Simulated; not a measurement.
An input for the program (HfS2 (P-3m1)):

```yaml
crystal:
  lattice:
    - [3.635, 0.0, 0.0]
    - [-1.8175, 3.148002, 0.0]
    - [0.0, 0.0, 5.85]
  atoms:
    - { symbol: Hf, position: [0.0, 0.0, 0.0] }
    - { symbol: S, position: [0.6666666667, 0.3333333333, 0.753059903] }
    - { symbol: S, position: [0.3333333333, 0.6666666667, 0.246940097] }
kpoints:
  mp_grid: { grid: [6, 6, 4] }
  band_path:
    path:
      - [0.0, 0.0, 0.0]
      - [0.50000002, -3.0e-08, 0.0]
      - [0.33333335, 0.33333329, 0.0]
      - [0.0, 0.0, 0.5]
      - [0.50000002, -3.0e-08, 0.5]
      - [0.33333335, 0.33333329, 0.5]
      - [0.033333335, 0.033333329, 0.0]
      - [0.0, 0.25, 0.25]
    npoints: 1
hamiltonian:
  xc: pbe0
  pseudopotentials: { kind: paw, paw: { folder: soft_1 } }
scf:
  occupations: { method: fixed }
  n_extra_bands: 5
output:
  eigenvalues: true
```

```sh
dft run input.yaml --threads 3 --pin off --max-ram 92160MiB --backend cuda --events-out ev --progress --plain --runs-dir out --devices 1 --max-vram 13GiB
```

How long will it take on 1 × NVIDIA H100 80GB HBM3 (shared by 6 runs) with 3 threads of AMD EPYC 7R13 (Zen 3), shared host, and how much memory?

It took 26 s; on shared hardware allow 13 s to 52 s. Peak host memory was 1.2 GiB. The sizes that set the cost: 1315 plane waves a state, 24 irreducible k points and 17 SCF cycles.

Exact exchange couples every pair of k points and filled bands, so it costs far more than a semilocal run.

[Paths, hosts, dates, memory and timing lines, banners, echoed tables and standing remarks are left out of the program output.]

[Logs are printed without paths, hosts, clocks, repeated set-up lines and the standing remarks that a program may print on its own settings, such as how far it seeks lower states.]

[Runs of the session that timed out or met a known fault of the program may be left out.]

[Cells called generated may have been cut or substituted from an entry of the Crystallography Open Database or the Materials Project.]

[Hosts, paths, dates, database ids (printed as entryN), source tags and the programs' standing remarks are cut or masked in the printed files.]
